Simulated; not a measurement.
An input for the program (VAg3O4 (I-42m)):

```yaml
crystal:
  lattice:
    - [-2.48975, 2.48975, 4.86355]
    - [2.48975, -2.48975, 4.86355]
    - [2.48975, 2.48975, -4.86355]
  atoms:
    - { symbol: V, position: [0.0, 0.0, 0.0] }
    - { symbol: Ag, position: [0.5, 0.5, 0.0] }
    - { symbol: Ag, position: [0.25, 0.75, 0.5] }
    - { symbol: Ag, position: [0.75, 0.25, 0.5] }
    - { symbol: O, position: [0.0992531875, 0.6972164769, 0.0] }
    - { symbol: O, position: [0.3027835231, 0.3027835231, 0.4020367107] }
    - { symbol: O, position: [0.6972164769, 0.0992531875, 0.0] }
    - { symbol: O, position: [0.9007468125, 0.9007468125, 0.5979632893] }
kpoints:
  mp_grid: { grid: [4, 4, 4] }
  band_path:
    path:
      - [0.0, 0.0, 0.0]
      - [0.0, 0.0, 0.5]
      - [0.25, 0.25, 0.25]
      - [0.0, 0.5, 0.0]
      - [0.5, 0.5, -0.5]
      - [0.3155156, 0.6844844, -0.3155156]
      - [-0.3155156, 0.3155156, 0.3155156]
      - [-0.1310312, 0.1310312, 0.5]
      - [-0.22086092, 0.22086092, 0.22086092]
    npoints: 1
hamiltonian:
  xc: hse06
  pseudopotentials: { kind: paw, paw: { folder: soft_1 } }
scf:
  occupations: { method: fixed }
  n_extra_bands: 6
output:
  eigenvalues: true
  write_density: true
  write_potential: true
  elf: true
  volumetric_format: npy
```

```sh
dft run input.yaml --threads 4 --pin off --max-ram 138240MiB --backend cuda --events-out ev --progress --plain --runs-dir out --devices 1 --max-vram 26GiB
```

Question: Estimate wall time and host memory on 1 × NVIDIA H100 80GB HBM3 (shared by 3 runs) with 4 threads of AMD EPYC 7R13 (Zen 3), shared host.

It took 29 s; on shared hardware allow 15 s to 58 s. Peak host memory was 1.5 GiB. The sizes that set the cost: 2373 plane waves a state, 13 irreducible k points and 21 SCF cycles.

Exact exchange couples every pair of k points and filled bands, so it costs far more than a semilocal run.

[Paths, hosts, dates, memory and timing lines, banners, echoed tables and standing remarks are left out of the program output.]

[Logs are printed without paths, hosts, clocks, repeated set-up lines and the standing remarks that a program may print on its own settings, such as how far it seeks lower states.]

[Runs of the session that timed out or met a known fault of the program may be left out.]

[Cells called generated may have been cut or substituted from an entry of the Crystallography Open Database or the Materials Project.]

[Hosts, paths, dates, database ids (printed as entryN), source tags and the programs' standing remarks are cut or masked in the printed files.]
